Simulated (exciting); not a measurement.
**Li5NCl2: the Cl K edge from the Bethe–Salpeter equation**

Wanted: the near-edge spectrum and the bound core excitons at the Cl K edge of Li5NCl2.

Main program and level: exciting sodium; X-ray absorption, core-level Bethe-Salpeter equation, exchange and statically screened direct term, Tamm-Dancoff, all-electron LAPW+lo LDA.

Most raw output is cut from this account.

### Step 1. Starting point

The structure is trigonal, space group R-3m (No. 166). Conventional cell: a = 3.615 Å, b = 3.615 Å, c = 28.452 Å, α = 90.00°, β = 90.00°, γ = 120.00°. Cl has 6 Li at 2.49 to 2.55 Å nearest. Nearest to N lie 8 Li at 1.91 to 2.10 Å. Nearest to Li lie 3 N at 2.10 Å and 3 Li at 2.13 Å. Nearest to Li lie 1 N at 1.91 Å and 3 Cl at 2.49 Å. Nearest to Li lie 6 Cl at 2.55 Å. Farther neighbours and most contacts between anions are not listed.

As a file:

```cif
data_structure
_symmetry_space_group_name_H-M 'R-3m:H'
_symmetry_Int_Tables_number 166
_cell_length_a 3.6154
_cell_length_b 3.6154
_cell_length_c 28.4521
_cell_angle_alpha 90.000
_cell_angle_beta 90.000
_cell_angle_gamma 120.000
_cell_volume 322.07
loop_
_atom_site_label
_atom_site_type_symbol
_atom_site_symmetry_multiplicity
_atom_site_Wyckoff_symbol
_atom_site_fract_x
_atom_site_fract_y
_atom_site_fract_z
_atom_site_occupancy
Cl1 Cl 6 c 0.00000 0.00000 0.78177 1
N1 N 3 a 0.00000 0.00000 0.00000 1
Li1 Li 6 c 0.33333 0.66667 0.99228 1
Li2 Li 6 c 0.33333 0.66667 0.73374 1
Li3 Li 3 b 0.66667 0.33333 0.83333 1
```

Differences between curves are given as r.m.s. difference over r.m.s. height.

### Step 2. The self-consistent potential

The species files are the program's own, with muffin-tin radii set in the input.

Contents of input.xml:

```
<input>
  <title>Li5NCl2</title>
  <structure speciespath="." autormt="false" epslat="1.0e-5">
    <crystal>
      <basevect>3.4160175603 1.9722386581 17.9222318597</basevect>
      <basevect>-3.4160175603 1.9722386581 17.9222318597</basevect>
      <basevect>0.0000000000 -3.9444773161 17.9222318597</basevect>
    </crystal>
    <species speciesfile="Cl.xml" rmt="2.300">
      <atom coord="0.7817746800 0.7817746800 0.7817746800"/>
      <atom coord="0.2182253200 0.2182253200 0.2182253200"/>
    </species>
    <species speciesfile="N.xml" rmt="1.610">
      <atom coord="0.0000000000 0.0000000000 0.0000000000"/>
    </species>
    <species speciesfile="Li.xml" rmt="1.888">
      <atom coord="0.3256157300 0.3256157300 0.3256157300"/>
      <atom coord="0.6743842700 0.6743842700 0.6743842700"/>
      <atom coord="0.0670733400 0.0670733400 0.0670733400"/>
      <atom coord="0.9329266600 0.9329266600 0.9329266600"/>
      <atom coord="0.5000000000 0.5000000000 0.5000000000"/>
    </species>
  </structure>
  <groundstate do="fromscratch" xctype="LDA_PW" ngridk="3 3 3" rgkmax="6.5" gmaxvr="14" nempty="8" swidth="0.001" maxscl="100" epsengy="1e-5"/>
</input>
```

The run is started by

```sh
$ OMP_NUM_THREADS=1 mpirun -n 4 exciting
```

The job ended after 84 s (4 MPI ranks of Intel Xeon at 2.70GHz, shared host).

The warnings file holds hints only, no warning.

The mesh shows a gap of 2.07 eV. Core levels (Dirac, from the valence top):

```tsv
atom	level	energy (eV)
Cl	1s1/2	-2736.6
Cl	2s1/2	-246.7
Cl	2p1/2	-187.7
Cl	2p3/2	-186.0
N	1s1/2	-370.8
```

### Step 3. A richer basis for the empty states

Each species file gets more local orbitals, built from u and its energy derivative at 0.15 Ha and u at 0.9 Ha.

input.xml is that of step 2.

Contents of SPECIES.xml, added lines:

```
<lo l="L">  <!-- L = 0, 1, 2 -->
  <wf matchingOrder="0" trialEnergy="0.1500" searchE="false"/>
  <wf matchingOrder="1" trialEnergy="0.1500" searchE="false"/>
  <wf matchingOrder="0" trialEnergy="0.9000" searchE="false"/>
</lo>
```

The run is started by

```sh
$ OMP_NUM_THREADS=1 mpirun -n 4 exciting
```

Run time: 93 s. Hardware: 4 MPI ranks.

Against the first ground state the total energy moves by -5 meV an atom and the gap by -0.04 eV.

### Step 4. Screening, kernels and BSE for Cl atom 1

The absorber has 3 Li at 2.49 Å, 3 Li at 2.55 Å and 1 Li at 3.06 Å (7-fold, site symmetry 3m).

Edit input.xml of step 3 so:

```diff
@@ -23,3 +23,20 @@
   </structure>
-  <groundstate do="fromscratch" xctype="LDA_PW" ngridk="3 3 3" rgkmax="6.5" gmaxvr="14" nempty="8" swidth="0.001" maxscl="100" epsengy="1e-5"/>
+  <groundstate do="skip" xctype="LDA_PW" ngridk="3 3 3" rgkmax="6.5" gmaxvr="14" nempty="8" swidth="0.001" maxscl="100" epsengy="1e-5"/>
+  <xs xstype="BSE" ngridk="3 3 3" ngridq="3 3 3" vkloff="0.097 0.273 0.493" rgkmax="6.5" nempty="41" gqmax="3" lmaxapwwf="5" lmaxemat="2" broad="0.01654" tevout="true">
+    <energywindow intv="100.194 101.811" points="439"/>
+    <screening screentype="full" nempty="68"/>
+    <BSE xas="true" xasspecies="1" xasatom="1" xasedge="K" bsetype="singlet" nstlxas="1 37"/>
+    <qpointset>
+      <qpoint>0 0 0</qpoint>
+    </qpointset>
+    <plan>
+      <doonly task="xsgeneigvec"/>
+      <doonly task="writepmatxs"/>
+      <doonly task="scrgeneigvec"/>
+      <doonly task="scrwritepmat"/>
+      <doonly task="screen"/>
+      <doonly task="scrcoulint"/>
+      <doonly task="exccoulint"/>
+    </plan>
+  </xs>
 </input>
```

Contents of input.xml for the last start (plan only):

```
  <plan>
    <doonly task="bse"/>
  </plan>
```

The run is started by

```sh
$ OMP_NUM_THREADS=1 mpirun -n 4 exciting
$ OMP_NUM_THREADS=4 exciting
```

It took 34 min on 4 MPI ranks.

Wall time by task: xsgeneigvec 22 s, writepmatxs 14 s, scrgeneigvec 18 s, scrwritepmat 11 s, screen 6.8 min, scrcoulint 16 min, exccoulint 10 min, bse 12 s.

The Cl K spectrum of Cl atom 1 (energy from the Kohn–Sham onset, core level to the lowest empty state found on the meshes used, 2738.43 eV; the ground-state mesh sets it, and the shifted mesh has its lowest transition 0.09 eV above it; Im ε scaled to the maximum of the singlet run; cut below the end of the band set):

```tsv
E (eV)	isotropic	ε ⊥ c	ε ∥ c
-5.0	0.02	0.02	0.02
-4.5	0.03	0.03	0.03
-4.0	0.03	0.03	0.03
-3.5	0.04	0.04	0.04
-3.0	0.05	0.05	0.05
-2.5	0.08	0.07	0.08
-2.0	0.12	0.12	0.13
-1.5	0.21	0.20	0.21
-1.0	0.42	0.43	0.41
-0.5	0.85	0.79	0.98
0.0	0.93	0.83	1.15
0.5	0.95	0.91	1.03
1.0	0.99	1.09	0.78
1.5	0.85	0.93	0.67
2.0	0.82	0.85	0.77
2.5	0.70	0.66	0.78
3.0	0.56	0.55	0.57
3.5	0.42	0.44	0.38
4.0	0.36	0.39	0.29
4.5	0.29	0.31	0.25
5.0	0.27	0.29	0.24
5.5	0.27	0.30	0.22
6.0	0.23	0.26	0.16
6.5	0.20	0.21	0.17
7.0	0.18	0.16	0.21
7.5	0.16	0.14	0.19
8.0	0.14	0.13	0.15
8.5	0.13	0.13	0.14
9.0	0.13	0.14	0.13
9.5	0.14	0.15	0.14
10.0	0.15	0.16	0.14
10.5	0.14	0.14	0.15
11.0	0.15	0.15	0.16
11.5	0.15	0.14	0.16
12.0	0.16	0.16	0.17
12.5	0.19	0.19	0.19
13.0	0.20	0.19	0.20
13.5	0.20	0.20	0.21
14.0	0.20	0.21	0.19
14.5	0.21	0.21	0.20
15.0	0.22	0.22	0.21
15.5	0.19	0.19	0.19
16.0	0.17	0.16	0.17
```

Maxima (height): -0.2 eV (0.97), 0.9 eV (1.00) and 14.9 eV (0.22).

The Hamiltonian has 1998 rows. The lowest groups of eigenvalues and the brightest ones, on the scale above (the program counts from the shifted mesh's onset, 0.09 eV higher). Core spinors bring spin-forbidden partners, so dark means forbidden by spin or by symmetry, and the shifted mesh splits states that symmetry would keep together:

```tsv
energy (eV)	states within 10 meV	relative strength
-1.727	2	0.068
-0.971	2	0.16
-0.794	2	0.076
-0.607	2	0.41
-0.428	2	0.70
-0.302	2	1.00
-0.202	2	0.33
0.839	4	0.30
1.015	2	0.42
1.041	2	0.28
```

### Step 5. Independent particles

Edit input.xml of step 4 so:

```diff
@@ -27,3 +27,3 @@
     <screening screentype="full" nempty="68"/>
-    <BSE xas="true" xasspecies="1" xasatom="1" xasedge="K" bsetype="singlet" nstlxas="1 37"/>
+    <BSE xas="true" xasspecies="1" xasatom="1" xasedge="K" bsetype="IP" nstlxas="1 37"/>
     <qpointset>
@@ -32,9 +32,3 @@
     <plan>
-      <doonly task="xsgeneigvec"/>
-      <doonly task="writepmatxs"/>
-      <doonly task="scrgeneigvec"/>
-      <doonly task="scrwritepmat"/>
-      <doonly task="screen"/>
-      <doonly task="scrcoulint"/>
-      <doonly task="exccoulint"/>
+      <doonly task="bse"/>
     </plan>
```

The run is started by

```sh
$ OMP_NUM_THREADS=4 exciting
```

The job ended after 3 s (4 threads).

Maxima (height): 4.9 eV (0.76), 12.2 eV (0.22) and 14.3 eV (0.27). The spectrum differs from the singlet run by 85 % r.m.s. Moving the earlier curve by +4.1 eV leaves 31 %. The highest maximum lies at 4.9 eV (0.76), against 0.9 eV (1.00).

### Step 6. Exchange alone

Edit input.xml of step 5 so:

```diff
@@ -27,3 +27,3 @@
     <screening screentype="full" nempty="68"/>
-    <BSE xas="true" xasspecies="1" xasatom="1" xasedge="K" bsetype="IP" nstlxas="1 37"/>
+    <BSE xas="true" xasspecies="1" xasatom="1" xasedge="K" bsetype="RPA" nstlxas="1 37"/>
     <qpointset>
```

The run is started by

```sh
$ OMP_NUM_THREADS=4 exciting
```

Elapsed: 15 s, on 4 threads.

Maxima (height): 4.9 eV (0.76), 12.2 eV (0.22) and 14.3 eV (0.27). The spectrum is that of the independent-particle run within 1 %.

### Step 7. Direct term alone

Edit input.xml of step 6 so:

```diff
@@ -27,3 +27,3 @@
     <screening screentype="full" nempty="68"/>
-    <BSE xas="true" xasspecies="1" xasatom="1" xasedge="K" bsetype="RPA" nstlxas="1 37"/>
+    <BSE xas="true" xasspecies="1" xasatom="1" xasedge="K" bsetype="triplet" nstlxas="1 37"/>
     <qpointset>
```

The run is started by

```sh
$ OMP_NUM_THREADS=4 exciting
```

Elapsed: 14 s, on 4 threads.

Maxima (height): -0.2 eV (0.98), 0.9 eV (1.00) and 14.9 eV (0.22). The spectrum is that of the singlet run within 1 %.

### Step 8. Broadening

Changed against the first singlet run: half width (eV) from 0.45 to 0.11.

Edit input.xml of step 7 so:

```diff
@@ -24,6 +24,6 @@
   <groundstate do="skip" xctype="LDA_PW" ngridk="3 3 3" rgkmax="6.5" gmaxvr="14" nempty="8" swidth="0.001" maxscl="100" epsengy="1e-5"/>
-  <xs xstype="BSE" ngridk="3 3 3" ngridq="3 3 3" vkloff="0.097 0.273 0.493" rgkmax="6.5" nempty="41" gqmax="3" lmaxapwwf="5" lmaxemat="2" broad="0.01654" tevout="true">
-    <energywindow intv="100.194 101.811" points="439"/>
+  <xs xstype="BSE" ngridk="3 3 3" ngridq="3 3 3" vkloff="0.097 0.273 0.493" rgkmax="6.5" nempty="41" gqmax="3" lmaxapwwf="5" lmaxemat="2" broad="0.00404" tevout="true">
+    <energywindow intv="100.194 101.811" points="1199"/>
     <screening screentype="full" nempty="68"/>
-    <BSE xas="true" xasspecies="1" xasatom="1" xasedge="K" bsetype="triplet" nstlxas="1 37"/>
+    <BSE xas="true" xasspecies="1" xasatom="1" xasedge="K" bsetype="singlet" nstlxas="1 37"/>
     <qpointset>
```

The run is started by

```sh
$ OMP_NUM_THREADS=4 exciting
```

Run time: 14 s. Hardware: 4 threads.

The spectrum differs from the singlet run by 31 % r.m.s. The highest maximum lies at -0.3 eV (1.93), against 0.9 eV (1.00). Only the width of each line changes; the area stays. A table step wider than the lines misses their tops.

```tsv
E (eV)	first run	this run
-5.0	0.02	0.01
-4.0	0.03	0.01
-3.0	0.05	0.01
-2.0	0.12	0.04
-1.0	0.42	0.31
0.0	0.93	0.80
1.0	0.99	1.54
2.0	0.82	0.95
3.0	0.56	0.61
4.0	0.36	0.39
5.0	0.27	0.21
6.0	0.23	0.16
7.0	0.18	0.16
8.0	0.14	0.11
9.0	0.13	0.12
10.0	0.15	0.18
11.0	0.15	0.17
12.0	0.16	0.14
13.0	0.20	0.20
14.0	0.20	0.20
15.0	0.22	0.30
16.0	0.17	0.16
```

### Step 9. Local-field cutoff

Changed against the first singlet run: cutoff of the kernels (bohr⁻¹) from 3 to 2.

Edit input.xml of step 8 so:

```diff
@@ -24,4 +24,4 @@
   <groundstate do="skip" xctype="LDA_PW" ngridk="3 3 3" rgkmax="6.5" gmaxvr="14" nempty="8" swidth="0.001" maxscl="100" epsengy="1e-5"/>
-  <xs xstype="BSE" ngridk="3 3 3" ngridq="3 3 3" vkloff="0.097 0.273 0.493" rgkmax="6.5" nempty="41" gqmax="3" lmaxapwwf="5" lmaxemat="2" broad="0.00404" tevout="true">
-    <energywindow intv="100.194 101.811" points="1199"/>
+  <xs xstype="BSE" ngridk="3 3 3" ngridq="3 3 3" vkloff="0.097 0.273 0.493" rgkmax="6.5" nempty="41" gqmax="2" lmaxapwwf="5" lmaxemat="2" broad="0.01654" tevout="true">
+    <energywindow intv="100.194 101.811" points="439"/>
     <screening screentype="full" nempty="68"/>
@@ -32,3 +32,6 @@
     <plan>
-      <doonly task="bse"/>
+      <doonly task="xsgeneigvec"/>
+      <doonly task="screen"/>
+      <doonly task="scrcoulint"/>
+      <doonly task="exccoulint"/>
     </plan>
```

The run is started by

```sh
$ OMP_NUM_THREADS=1 mpirun -n 4 exciting
```

Wall time 34 min (4 MPI ranks).

The run was cut off at its time limit.

### Step 10. Ground state with other settings

In this try the input is made faulty on purpose, to show what that does.

Edit input.xml of step 9 so:

```diff
@@ -23,17 +23,3 @@
   </structure>
-  <groundstate do="skip" xctype="LDA_PW" ngridk="3 3 3" rgkmax="6.5" gmaxvr="14" nempty="8" swidth="0.001" maxscl="100" epsengy="1e-5"/>
-  <xs xstype="BSE" ngridk="3 3 3" ngridq="3 3 3" vkloff="0.097 0.273 0.493" rgkmax="6.5" nempty="41" gqmax="2" lmaxapwwf="5" lmaxemat="2" broad="0.01654" tevout="true">
-    <energywindow intv="100.194 101.811" points="439"/>
-    <screening screentype="full" nempty="68"/>
-    <BSE xas="true" xasspecies="1" xasatom="1" xasedge="K" bsetype="singlet" nstlxas="1 37"/>
-    <qpointset>
-      <qpoint>0 0 0</qpoint>
-    </qpointset>
-    <plan>
-      <doonly task="xsgeneigvec"/>
-      <doonly task="screen"/>
-      <doonly task="scrcoulint"/>
-      <doonly task="exccoulint"/>
-    </plan>
-  </xs>
+  <groundstate do="fromscratch" xctype="LDA_PW" ngridk="3 3 3" rgkmax="3.5" gmaxvr="14" nempty="8" swidth="0.001" maxscl="100" epsengy="1e-5"/>
 </input>
```

SPECIES.xml, added lines is that of step 3.

The run is started by

```sh
$ OMP_NUM_THREADS=1 mpirun -n 4 exciting
```

The job ended after 57 s (4 MPI ranks).

Against the second ground state the total energy moves by 865 meV an atom and the gap by 0.01 eV.

### Step 11. Another input

Edit input.xml of step 10 so:

```diff
@@ -23,3 +23,20 @@
   </structure>
-  <groundstate do="fromscratch" xctype="LDA_PW" ngridk="3 3 3" rgkmax="3.5" gmaxvr="14" nempty="8" swidth="0.001" maxscl="100" epsengy="1e-5"/>
+  <groundstate do="skip" xctype="LDA_PW" ngridk="3 3 3" rgkmax="3.5" gmaxvr="14" nempty="8" swidth="0.001" maxscl="100" epsengy="1e-5"/>
+  <xs xstype="BSE" ngridk="3 3 3" ngridq="3 3 3" vkloff="0.097 0.273 0.493" rgkmax="3.5" nempty="41" gqmax="3" lmaxapwwf="5" lmaxemat="2" broad="0.01654" tevout="true">
+    <energywindow intv="100.205 101.822" points="439"/>
+    <screening screentype="full" nempty="68"/>
+    <BSE xas="true" xasspecies="1" xasatom="1" xasedge="K" bsetype="singlet" nstlxas="1 37"/>
+    <qpointset>
+      <qpoint>0 0 0</qpoint>
+    </qpointset>
+    <plan>
+      <doonly task="xsgeneigvec"/>
+      <doonly task="writepmatxs"/>
+      <doonly task="scrgeneigvec"/>
+      <doonly task="scrwritepmat"/>
+      <doonly task="screen"/>
+      <doonly task="scrcoulint"/>
+      <doonly task="exccoulint"/>
+    </plan>
+  </xs>
 </input>
```

The run is started by

```sh
$ OMP_NUM_THREADS=1 mpirun -n 4 exciting
```

Elapsed: 20 min, on 4 MPI ranks.

The run was cut off at its time limit.

What this input changed: basis cutoff rgkmax from 6.5 to 3.5.

### Step 12. From independent particles to the full kernel

```tsv
level	curve passes 0.15 (eV)	highest maximum (eV)	its height
IP	0.8	4.9	0.76
RPA	0.8	4.9	0.76
direct only	-1.8	0.9	1.00
singlet	-1.8	0.9	1.00
```

```tsv
E (eV)	IP	RPA	direct only	singlet
-5.0	0.01	0.01	0.02	0.02
-4.0	0.01	0.01	0.03	0.03
-3.0	0.01	0.01	0.05	0.05
-2.0	0.02	0.02	0.12	0.12
-1.0	0.03	0.03	0.42	0.42
0.0	0.06	0.06	0.94	0.93
1.0	0.18	0.18	0.99	0.99
2.0	0.25	0.25	0.82	0.82
3.0	0.38	0.38	0.56	0.56
4.0	0.64	0.64	0.35	0.36
5.0	0.75	0.75	0.27	0.27
6.0	0.55	0.55	0.23	0.23
7.0	0.49	0.49	0.18	0.18
8.0	0.40	0.40	0.14	0.14
9.0	0.29	0.29	0.13	0.13
10.0	0.22	0.22	0.15	0.15
11.0	0.21	0.21	0.15	0.15
12.0	0.21	0.21	0.16	0.16
13.0	0.21	0.21	0.20	0.20
14.0	0.26	0.26	0.20	0.20
15.0	0.26	0.26	0.22	0.22
16.0	0.30	0.30	0.16	0.17
```

### Step 13. Summary of results

```yaml
absorber_and_edge: Cl K, atom 1
surroundings: 3 Li at 2.49 Å, 3 Li at 2.55 Å and 1 Li at 3.06 Å (7-fold, site symmetry 3m)
first_bright_state: -1.73 eV from the Kohn–Sham onset, on this mesh
highest_maximum: 0.9 eV
cost_of_the_bse_run: 34 min on 4 MPI ranks of Intel Xeon at 2.70GHz, shared host; the last task ran on as many threads
```

Is a core exciton bound? Yes on this mesh: the first bright state (over 5 % of the brightest) lies at -1.73 eV from the Kohn–Sham onset and at -1.82 eV from the lowest bare transition of its own mesh. Changing the half width (eV) from 0.45 to 0.11 alters the spectrum by 31 % r.m.s. Exchange alone changes the independent-particle spectrum by 0.1 % r.m.s. Leaving exchange out of the full kernel changes the spectrum by 0.2 % r.m.s. Binding energies aren't converged on 27 k points, and fine structure above the first lines is partly noise of the mesh. Exchange and the short-range direct term aren't converged in the kernel cutoff. The zero comes from the unshifted 3×3×3 ground-state mesh; it is exact only where the band minimum lies on that mesh. The Kohn–Sham onset, 2738 eV, is no photon energy: the scale needs a rigid shift. No quasiparticle correction widens the gap or stretches the bands. Vibrations and energy-dependent lifetimes are left out. The structure is a Materials Project entry, computed there, and may be a hypothetical form.

[Logs are printed without paths, hosts, clocks, repeated set-up lines and the standing remarks that a program may print on its own settings, such as how far it seeks lower states.]

[Hosts, paths, dates, database ids (printed as entryN), source tags and the programs' standing remarks are cut or masked in the printed files.]
